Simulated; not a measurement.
# TaN (P-6m2): phonon inputs changed, part 2 of 3

Which inputs matter for the phonons of TaN (P-6m2), and which break the run?

DFT r2SCAN, scalar-relativistic, plane waves, PAW.

So far, highest frequency on the path or at a solved wavevector (cm⁻¹): step 3 (response at finite wavevector) 635.

## (4) Test: a typed displacement of 0.3 Å

The change under test: a typed displacement of 0.3 Å. A short step drowns in force noise and a long one picks up anharmonic terms. Against the base run the input also has finite displacements, to which this key belongs, in place of linear response, in the unit cell, a 15×15×16 k mesh and a cap on SCF iterations.

Contents of input.yaml:

```yaml
crystal:
  lattice:
    - [2.9360779998, 0.0, 0.0]
    - [-1.4680389999, 2.5427181353, 0.0]
    - [0.0, 0.0, 2.8845931663]
  atoms:
    - { symbol: Ta, position: [0.3333333333, 0.6666666667, 0.5] }
    - { symbol: "N", position: [0.0, 0.0, 0.0] }
kpoints:
  mp_grid: { grid: [15, 15, 16] }
hamiltonian:
  xc: r2scan
scf:
  occupations: { method: methfessel_paxton, width: 0.15 }
  max_iter: 70
output:
  eigenvalues: true
phonons:
  method: fd
  supercell: [1, 1, 1]
  amplitude: 0.3
```

On the command line:

```sh
$ dft run input.yaml --threads 4 --pin off --max-ram 7168MiB --backend cpu --events-out ev --progress --plain --runs-dir out
```

Numbers of over 12 decimals in the logs are rounded to 6 here.

Output:

```text
Engine: dft, aarch64-unknown-linux-gnu
Pseudopotentials: kind: paw
Pseudopotential: Ta, paw, valence charge 13, recommended cutoff 500 eV (meta_gga), Ta.paw
Pseudopotential: N, paw, valence charge 5, recommended cutoff 500 eV (meta_gga), N.paw
Functional definition: r2SCAN
  parameter k0 = 0.174
  parameter k1 = 0.065
  parameter a1 = 4.9479
  exchange = r2scan_x(k0 = k0, k1 = k1, a1 = a1)
  correlation = r2scan_c
Crystal: 2 atoms, lattice volume = 21.535 Å³
Basis set: ecut = 500 eV, 551 PW (Γ), exchange–correlation on 120×120×120 points (125 copies of the dense FFT grid, shifted against one another)
Bands: 13, of which v1, the nominal top of the filled ones, is band 9 counted from 1 (8 counted from 0)
Symmetry: 12 space group operations
k-points: 243 of 3600 (time reversal used)
Non-local potential: Ta, projectors of the file, l = 0: 3, l = 1: 2, l = 2: 2, l = 3: 1
Non-local potential: N, projectors of the file, l = 0: 2, l = 1: 2, l = 2: 1
PAW form: soft (Blöchl's): semilocal exchange-correlation on the pseudo side does not see the compensation charge
PAW frozen core: Ta, regenerated for the run's functional (the file was generated under x = pbe(κ = 0.804, μ = 0.219515), c = pbe(β = 0.066725))
PAW frozen core: N, regenerated for the run's functional (the file was generated under x = pbe(κ = 0.804, μ = 0.219515), c = pbe(β = 0.066725))
PAW one-centre angular grid: Ta, 590 points (default); XC on 160 Gauss nodes
PAW one-centre angular grid: N, 302 points (default); XC on 160 Gauss nodes
Initial density: superposition of atomic densities (neutral atoms: chi_scale 0, normalization atom), corrected by the library's trained network
Initial wavefunctions: pseudopotential atomic-orbital guess
Functional: x = r2scan, c = r2scan; τ floored in thin density (d = 2e-4 eV/Å³)
SCF iter   1: F=—  HF=-10331.701486 eV  |F-HF|=—  |Δ(HF+E_count)|=         —  Δρ=1.11e-2  dr2=9.12e-3  dr2_τ=1.21e-1  ethr=1.77e-3  ⟨swp⟩=5.6  Hψ=16720  notcnv=0
preconditioner: auto → none  [insulator: Δε(μ)=0.125 eV  Ē_g=11.689 eV  σ=0.150 eV  W_gap=0.64  n_scr=8 (ndim 8)  ℏωp=25.3 eV  f_vac=0.000  D(μ)=0.06/eV (n_scr^D=0)  ε∞_Penn≈5.7]
SCF iter   2: F=—  HF=-10331.801698 eV  |F-HF|=—  |Δ(HF+E_count)|=   1.00e-1  S|Δr|=    0.00e0  Δρ=7.50e-3  dr2=6.42e-3  dr2_τ=4.90e-4  ethr=5.07e-5  ⟨swp⟩=2.2  Hψ=7804  notcnv=0
SCF iter   3: F=—  HF=-10331.805010 eV  |F-HF|=—  |Δ(HF+E_count)|=   3.31e-3  S|Δr|=    0.00e0  Δρ=4.79e-3  dr2=4.28e-3  dr2_τ=6.10e-4  ethr=3.57e-5  ⟨swp⟩=2.0  Hψ=4371  notcnv=0
SCF iter   4: F=—  HF=-10331.804385 eV  |F-HF|=—  |Δ(HF+E_count)|=   6.24e-4  S|Δr|=    0.00e0  Δρ=2.14e-3  dr2=1.03e-3  dr2_τ=6.38e-5  ethr=2.38e-5  ⟨swp⟩=1.8  Hψ=3668  notcnv=0
SCF iter   5: F=—  HF=-10331.804217 eV  |F-HF|=—  |Δ(HF+E_count)|=   1.68e-4  S|Δr|=    0.00e0  Δρ=1.63e-4  dr2=5.44e-6  dr2_τ=4.73e-7  ethr=5.71e-6  ⟨swp⟩=2.0  Hψ=4009  notcnv=0
SCF iter   6: F=—  HF=-10331.804217 eV  |F-HF|=—  |Δ(HF+E_count)|=   5.11e-7  S|Δr|=    0.00e0  Δρ=6.87e-5  dr2=1.01e-6  dr2_τ=6.22e-8  ethr=3.02e-8  ⟨swp⟩=2.3  Hψ=4354  notcnv=0
SCF iter   7: F=—  HF=-10331.804218 eV  |F-HF|=—  |Δ(HF+E_count)|=   1.04e-6  S|Δr|=    0.00e0  Δρ=1.55e-5  dr2=5.39e-8  dr2_τ=3.81e-9  ethr=5.63e-9  ⟨swp⟩=2.5  Hψ=4213  notcnv=0
SCF iter   8: F=—  HF=-10331.804218 eV  |F-HF|=—  |Δ(HF+E_count)|=   2.29e-9  S|Δr|=    0.00e0  Δρ=2.77e-6  dr2=1.74e-9  dr2_τ=1.00e-10  ethr=3.00e-10  ⟨swp⟩=2.2  Hψ=4153  notcnv=0
SCF iter   9: F=-10331.804218 eV  HF=-10331.804218 eV  |F-HF|=6.37e-11  |Δ(HF+E_count)|=  6.91e-11  S|Δr|=    0.00e0  Δρ=7.76e-7  dr2=1.30e-10  dr2_τ=7.32e-12  ethr=5.56e-12  ⟨swp⟩=4.9  Hψ=10603  notcnv=0
SCF 1 converged in 9 iterations: F = -10331.804218 eV  dr2 = 1.30e-10
[...]
SCF 2 converged in 2 iterations: F = -10331.804218 eV  dr2 = 4.71e-11
Symmetry: 2 space group operations
k-points: 1017 of 3600 (time reversal used)
[...]
SCF 3 converged in 8 iterations: F = -10331.216012 eV  dr2 = 9.91e-11
Symmetry: 6 space group operations
k-points: 376 of 3600 (time reversal used)
[...]
SCF 4 converged in 9 iterations: F = -10331.099116 eV  dr2 = 2.44e-12
[...]
SCF 5 converged in 8 iterations: F = -10331.216012 eV  dr2 = 9.78e-11
[...]
SCF 6 converged in 9 iterations: F = -10331.099116 eV  dr2 = 2.47e-12
the harmonic batch is solved at displacements of 0.01875 Å and a dr2 threshold of 1.0e-9 eV too, to whose constants those of the typed 0.3 Å and 1.0e-9 eV are held (scf.occupations.method, Limitations)
[...]
SCF 7 converged in 9 iterations: F = -10331.804218 eV  dr2 = 1.30e-10
[...]
SCF 8 converged in 2 iterations: F = -10331.804218 eV  dr2 = 4.71e-11
[...]
```

Run time: 60 s. Hardware: 4 threads of Arm Neoverse V2, shared host; peak memory 0.84 GiB.

The run was cut off at the time limit after its SCF cycle had converged; no result of it is taken.

The fault put into the input: a displacement far too long.

## (5) Test: shifted k mesh

The change under test: shifted k mesh. A shifted mesh samples other points and can lower the symmetry.

input.yaml, the sections that differ from step 4:

```yaml
kpoints:
  mp_grid: { grid: [16, 16, 16], shift: [0.5, 0.5, 0.5] }
scf:
  occupations: { method: methfessel_paxton, width: 0.15 }
phonons:
  method: dfpt
  qmesh: [2, 2, 2]
  temperatures: { t_max: 1000, t_step: 50 }
  qpath:
    path:
      - [[0.0, 0.0, 0.0], [0.5, 0.0, 0.0], [0.33333333, 0.33333333, 0.0], [0.0, 0.0, 0.0], [0.0, 0.0, 0.5], [0.5, 0.0, 0.5], [0.33333333, 0.33333333, 0.5], [0.0, 0.0, 0.5]]
      - [[0.5, 0.0, 0.5], [0.5, 0.0, 0.0]]
      - [[0.33333333, 0.33333333, 0.5], [0.33333333, 0.33333333, 0.0]]
    npoints: 10
# crystal, hamiltonian, output: as in step 4
```

Output:

```text
Warning: crystal.symmetry: narrowed to the stabiliser of the k-point mesh — unitary ops 12 → 4; excluded 8 operations that carry a point of the 16×16×16 mesh (shift [0.5, 0.5, 0.5]) off the mesh (the run samples exactly the mesh kpoints.mp_grid names, as under crystal.symmetry.detect: false, and its converged state has the mesh's symmetry, not the crystal's; ε∞, the Born charges and the force constants of a linear response (`dielectric:` by the response, `phonons.method: dfpt`) are averaged over those of the crystal's operations that the state keeps within a tolerance, where `mesh_tensors`, `unaveraged_element` or `gamma_mean_max_change_ev_ang2` stands beside them; [rest of the remark cut]
Warning: phonons: the dynamical matrix that this run interpolates holds no multipole term above the dipole-dipole one, and a site of this crystal is no centre of inversion, so its interpolated transverse optical and acoustic branches and sound speeds can stay off near Gamma, and the density of states and the thermodynamics with them. What a run solves at a wave vector of phonons.qpoints, Gamma apart, where the deck admits one, is free of this, and under fd what a larger phonons.supercell samples
Engine: dft, aarch64-unknown-linux-gnu
Pseudopotentials: kind: paw
Pseudopotential: Ta, paw, valence charge 13, recommended cutoff 500 eV (meta_gga), Ta.paw
Pseudopotential: N, paw, valence charge 5, recommended cutoff 500 eV (meta_gga), N.paw
Functional definition: r2SCAN
  parameter k0 = 0.174
  parameter k1 = 0.065
  parameter a1 = 4.9479
  exchange = r2scan_x(k0 = k0, k1 = k1, a1 = a1)
  correlation = r2scan_c
Crystal: 2 atoms, lattice volume = 21.535 Å³
Basis set: ecut = 500 eV, 551 PW (Γ), exchange–correlation on 120×120×120 points (125 copies of the dense FFT grid, shifted against one another)
Bands: 13, of which v1, the nominal top of the filled ones, is band 9 counted from 1 (8 counted from 0)
Symmetry: 4 space group operations
k-points: 2048 of 4096 (irreducible under 1 space group operation, time reversal used)
Non-local potential: Ta, projectors of the file, l = 0: 3, l = 1: 2, l = 2: 2, l = 3: 1
Non-local potential: N, projectors of the file, l = 0: 2, l = 1: 2, l = 2: 1
PAW form: soft (Blöchl's): semilocal exchange-correlation on the pseudo side does not see the compensation charge
PAW frozen core: Ta, regenerated for the run's functional (the file was generated under x = pbe(κ = 0.804, μ = 0.219515), c = pbe(β = 0.066725))
PAW frozen core: N, regenerated for the run's functional (the file was generated under x = pbe(κ = 0.804, μ = 0.219515), c = pbe(β = 0.066725))
PAW one-centre angular grid: Ta, 590 points (default); XC on 160 Gauss nodes
PAW one-centre angular grid: N, 302 points (default); XC on 160 Gauss nodes
Initial density: superposition of atomic densities (neutral atoms: chi_scale 0, normalization atom), corrected by the library's trained network
Initial wavefunctions: pseudopotential atomic-orbital guess
Functional: x = r2scan, c = r2scan; τ floored in thin density (d = 2e-4 eV/Å³)
SCF iter   1: F=—  HF=-10331.701146 eV  |F-HF|=—  |Δ(HF+E_count)|=         —  Δρ=1.11e-2  dr2=9.12e-3  dr2_τ=1.21e-1  ethr=1.77e-3  ⟨swp⟩=5.7  Hψ=140111  notcnv=0
preconditioner: auto → none  [metal: Δε(μ)=0.070 eV  Ē_g=11.688 eV  σ=0.150 eV  W_gap=0.38  n_scr=8 (ndim 8)  ℏωp=25.3 eV  f_vac=0.000  D(μ)=0.06/eV (n_scr^D=0)  sad-step TF]
SCF iter   2: F=—  HF=-10331.800345 eV  |F-HF|=—  |Δ(HF+E_count)|=   9.92e-2  S|Δr|=    0.00e0  Δρ=8.59e-3  dr2=8.56e-3  dr2_τ=6.16e-4  ethr=5.07e-5  ⟨swp⟩=2.1  Hψ=63805  notcnv=0
SCF iter   3: F=—  HF=-10331.804266 eV  |F-HF|=—  |Δ(HF+E_count)|=   3.92e-3  S|Δr|=    0.00e0  Δρ=4.57e-3  dr2=3.38e-3  dr2_τ=4.97e-4  ethr=4.76e-5  ⟨swp⟩=2.0  Hψ=36790  notcnv=0
SCF iter   4: F=—  HF=-10331.804132 eV  |F-HF|=—  |Δ(HF+E_count)|=   1.34e-4  S|Δr|=    0.00e0  Δρ=2.72e-3  dr2=1.59e-3  dr2_τ=1.03e-4  ethr=1.88e-5  ⟨swp⟩=1.9  Hψ=34115  notcnv=0
SCF iter   5: F=—  HF=-10331.803908 eV  |F-HF|=—  |Δ(HF+E_count)|=   2.24e-4  S|Δr|=    0.00e0  Δρ=4.33e-4  dr2=3.85e-5  dr2_τ=2.72e-6  ethr=8.86e-6  ⟨swp⟩=2.1  Hψ=32922  notcnv=0
SCF iter   6: F=—  HF=-10331.803905 eV  |F-HF|=—  |Δ(HF+E_count)|=   2.16e-6  S|Δr|=    0.00e0  Δρ=3.20e-5  dr2=2.02e-7  dr2_τ=2.74e-8  ethr=2.14e-7  ⟨swp⟩=2.0  Hψ=36541  notcnv=0
SCF iter   7: F=—  HF=-10331.803906 eV  |F-HF|=—  |Δ(HF+E_count)|=   4.36e-7  S|Δr|=    0.00e0  Δρ=1.29e-5  dr2=2.78e-8  dr2_τ=1.78e-9  ethr=1.12e-9  ⟨swp⟩=2.6  Hψ=42261  notcnv=0
SCF iter   8: F=—  HF=-10331.803906 eV  |F-HF|=—  |Δ(HF+E_count)|=   8.38e-9  S|Δr|=    0.00e0  Δρ=3.95e-6  dr2=3.79e-9  dr2_τ=3.23e-10  ethr=1.54e-10  ⟨swp⟩=2.5  Hψ=37516  notcnv=0
SCF iter   9: F=—  HF=-10331.803906 eV  |F-HF|=—  |Δ(HF+E_count)|=  4.62e-10  S|Δr|=    0.00e0  Δρ=1.01e-6  dr2=2.29e-10  dr2_τ=1.56e-11  ethr=2.11e-11  ⟨swp⟩=2.5  Hψ=36081  notcnv=0
SCF iter  10: F=-10331.803906 eV  HF=-10331.803906 eV  |F-HF|=3.64e-12  |Δ(HF+E_count)|=  2.55e-11  S|Δr|=    0.00e0  Δρ=4.97e-8  dr2=4.46e-13  dr2_τ=2.66e-13  ethr=1.00e-12  ⟨swp⟩=5.2  Hψ=128203  notcnv=0
SCF 1 converged in 10 iterations: F = -10331.803906 eV  dr2 = 4.46e-13
[...]
Symmetry: 12 space group operations
k-points: 270 of 4096 (time reversal used)
[...]
SCF 2 converged in 5 iterations: F = -10331.804144 eV  dr2 = 2.12e-12
phonons: the bands overlap, so this run is a metal and interpolates without the dipole-dipole term. If the crystal is really an insulator or semiconductor, its LO-TO splitting is missing
DFPT response loops at Γ: preconditioner auto → Kerker (q_TF=auto, 2.648 Å⁻¹) (partly filled bands, converged f_vac=0.000); β = 1.00, the filter's whole step (`scf.mixing.beta` (0.50) is not read by the response loops under this deck's `scf.mixing.preconditioner`; to damp them name `kerker` or `kerker_dos`, under which they read `scf.mixing.beta`, and type it under 1.00, their step now; both keys bind the ground state too); Broyden in place of MSR1
```

Elapsed: 3 min, on 4 threads; peak memory 2.3 GiB.

The run was cut off at the time limit after its SCF cycle had converged; no result of it is taken.

## (6) Test: a typed displacement of 0.0005 Å

The change under test: a typed displacement of 0.0005 Å. A short step drowns in force noise and a long one picks up anharmonic terms. Against the base run the input also has finite displacements, to which this key belongs, in place of linear response, in a 2×2×2 supercell.

Edit input.yaml of step 5 so:

```diff
@@ -9,3 +9,3 @@
 kpoints:
-  mp_grid: { grid: [16, 16, 16], shift: [0.5, 0.5, 0.5] }
+  mp_grid: { grid: [16, 16, 16] }
 hamiltonian:
@@ -17,4 +17,4 @@
 phonons:
-  method: dfpt
-  qmesh: [2, 2, 2]
+  method: fd
+  supercell: [2, 2, 2]
   temperatures: { t_max: 1000, t_step: 50 }
@@ -26 +26,2 @@
     npoints: 10
+  amplitude: 0.0005
```

Output:

```text
Warning: phonons: the dynamical matrix that this run interpolates holds no multipole term above the dipole-dipole one, and a site of this crystal is no centre of inversion, so its interpolated transverse optical and acoustic branches and sound speeds can stay off near Gamma, and the density of states and the thermodynamics with them. What a run solves at a wave vector of phonons.qpoints, Gamma apart, where the deck admits one, is free of this, and under fd what a larger phonons.supercell samples
Engine: dft, aarch64-unknown-linux-gnu
Pseudopotentials: kind: paw
Pseudopotential: Ta, paw, valence charge 13, recommended cutoff 500 eV (meta_gga), Ta.paw
Pseudopotential: N, paw, valence charge 5, recommended cutoff 500 eV (meta_gga), N.paw
Functional definition: r2SCAN
  parameter k0 = 0.174
  parameter k1 = 0.065
  parameter a1 = 4.9479
  exchange = r2scan_x(k0 = k0, k1 = k1, a1 = a1)
  correlation = r2scan_c
Crystal: 16 atoms, lattice volume = 172.282 Å³
Basis set: ecut = 500 eV, 4353 PW (Γ), exchange–correlation on 225×225×225 points (125 copies of the dense FFT grid, shifted against one another)
Bands: 84, of which v1, the nominal top of the filled ones, is band 72 counted from 1 (71 counted from 0)
Symmetry: 96 space group operations
k-points: 50 of 512 (time reversal used)
Non-local potential: Ta, projectors of the file, l = 0: 3, l = 1: 2, l = 2: 2, l = 3: 1
Non-local potential: N, projectors of the file, l = 0: 2, l = 1: 2, l = 2: 1
PAW form: soft (Blöchl's): semilocal exchange-correlation on the pseudo side does not see the compensation charge
PAW frozen core: Ta, regenerated for the run's functional (the file was generated under x = pbe(κ = 0.804, μ = 0.219515), c = pbe(β = 0.066725))
PAW frozen core: N, regenerated for the run's functional (the file was generated under x = pbe(κ = 0.804, μ = 0.219515), c = pbe(β = 0.066725))
PAW one-centre angular grid: Ta, 590 points (default); XC on 160 Gauss nodes
PAW one-centre angular grid: N, 302 points (default); XC on 160 Gauss nodes
Initial density: handed on by an earlier stage of this run
Initial wavefunctions: those handed on with the density
Functional: x = r2scan, c = r2scan; τ floored in thin density (d = 2e-4 eV/Å³)
SCF iter   1: F=—  HF=-82654.433094 eV  |F-HF|=—  |Δ(HF+E_count)|=         —  Δρ=1.56e-8  dr2=2.33e-13  dr2_τ=8.07e-14  ethr=1.00e-12  ⟨swp⟩=3.0  Hψ=10842  notcnv=0
preconditioner: auto → Resta (q_TF=auto, 2.648 Å⁻¹)  ε∞=7.5  [insulator: Δε(μ)=0.103 eV  Ē_g=9.959 eV  σ=0.150 eV  W_gap=0.54  n_scr=58 (ndim 8)  ℏωp=25.3 eV  f_vac=0.000  D(μ)=0.37/eV (n_scr^D=0)  ε∞_Penn≈7.5]
SCF iter   2: F=-82654.433094 eV  HF=-82654.433094 eV  |F-HF|=1.46e-11  |Δ(HF+E_count)|=  8.73e-11  S|Δr|=    0.00e0  Δρ=8.45e-9  dr2=6.38e-14  dr2_τ=4.94e-15  ethr=1.00e-12  ⟨swp⟩=4.2  Hψ=13208  notcnv=0
SCF 1 converged in 2 iterations: F = -82654.433094 eV  dr2 = 6.38e-14
[...]
SCF 2 converged in 2 iterations: F = -82654.433094 eV  dr2 = 2.01e-14
[...]
Bands: 13, of which v1, the nominal top of the filled ones, is band 9 counted from 1 (8 counted from 0)
Symmetry: 12 space group operations
k-points: 270 of 4096 (time reversal used)
[...]
eigensolver tolerance schedule: the retry pair's looser diagonalisation over-reported the residual by 52754.51 of it (diagonalisation noise at an unbounded share of the residual, at the tolerance the schedule requests for it); recorded, not acted on — ethr = c·dr2/N_el stays at c = 1.0e-1
[...]
SCF 3 converged in 2 iterations: F = -10331.804144 eV  dr2 = 5.33e-10
[...]
phonons: the bands overlap, so this run is a metal and interpolates without the dipole-dipole term. If the crystal is really an insulator or semiconductor, its LO-TO splitting is missing
Symmetry: 2 space group operations
k-points: 170 of 512 (time reversal used)
[...]
SCF 4 converged in 8 iterations: F = -82654.433092 eV  dr2 = 4.43e-14
[...]
Symmetry: 6 space group operations
k-points: 65 of 512 (time reversal used)
[...]
SCF 5 converged in 8 iterations: F = -82654.433091 eV  dr2 = 3.04e-14
[...]
k-points: 150 of 512 (time reversal used)
[...]
```

Wall time 3.7 min (4 threads); peak memory 2.9 GiB.

The run was cut off at the time limit after its SCF cycle had converged; no result of it is taken.

(Continued in part 3 of 3.)

[Logs are printed without paths, hosts, clocks, repeated set-up lines and the standing remarks that a program may print on its own settings, such as how far it seeks lower states.]

[Hosts, paths, dates, database ids (printed as entryN), source tags and the programs' standing remarks are cut or masked in the printed files.]
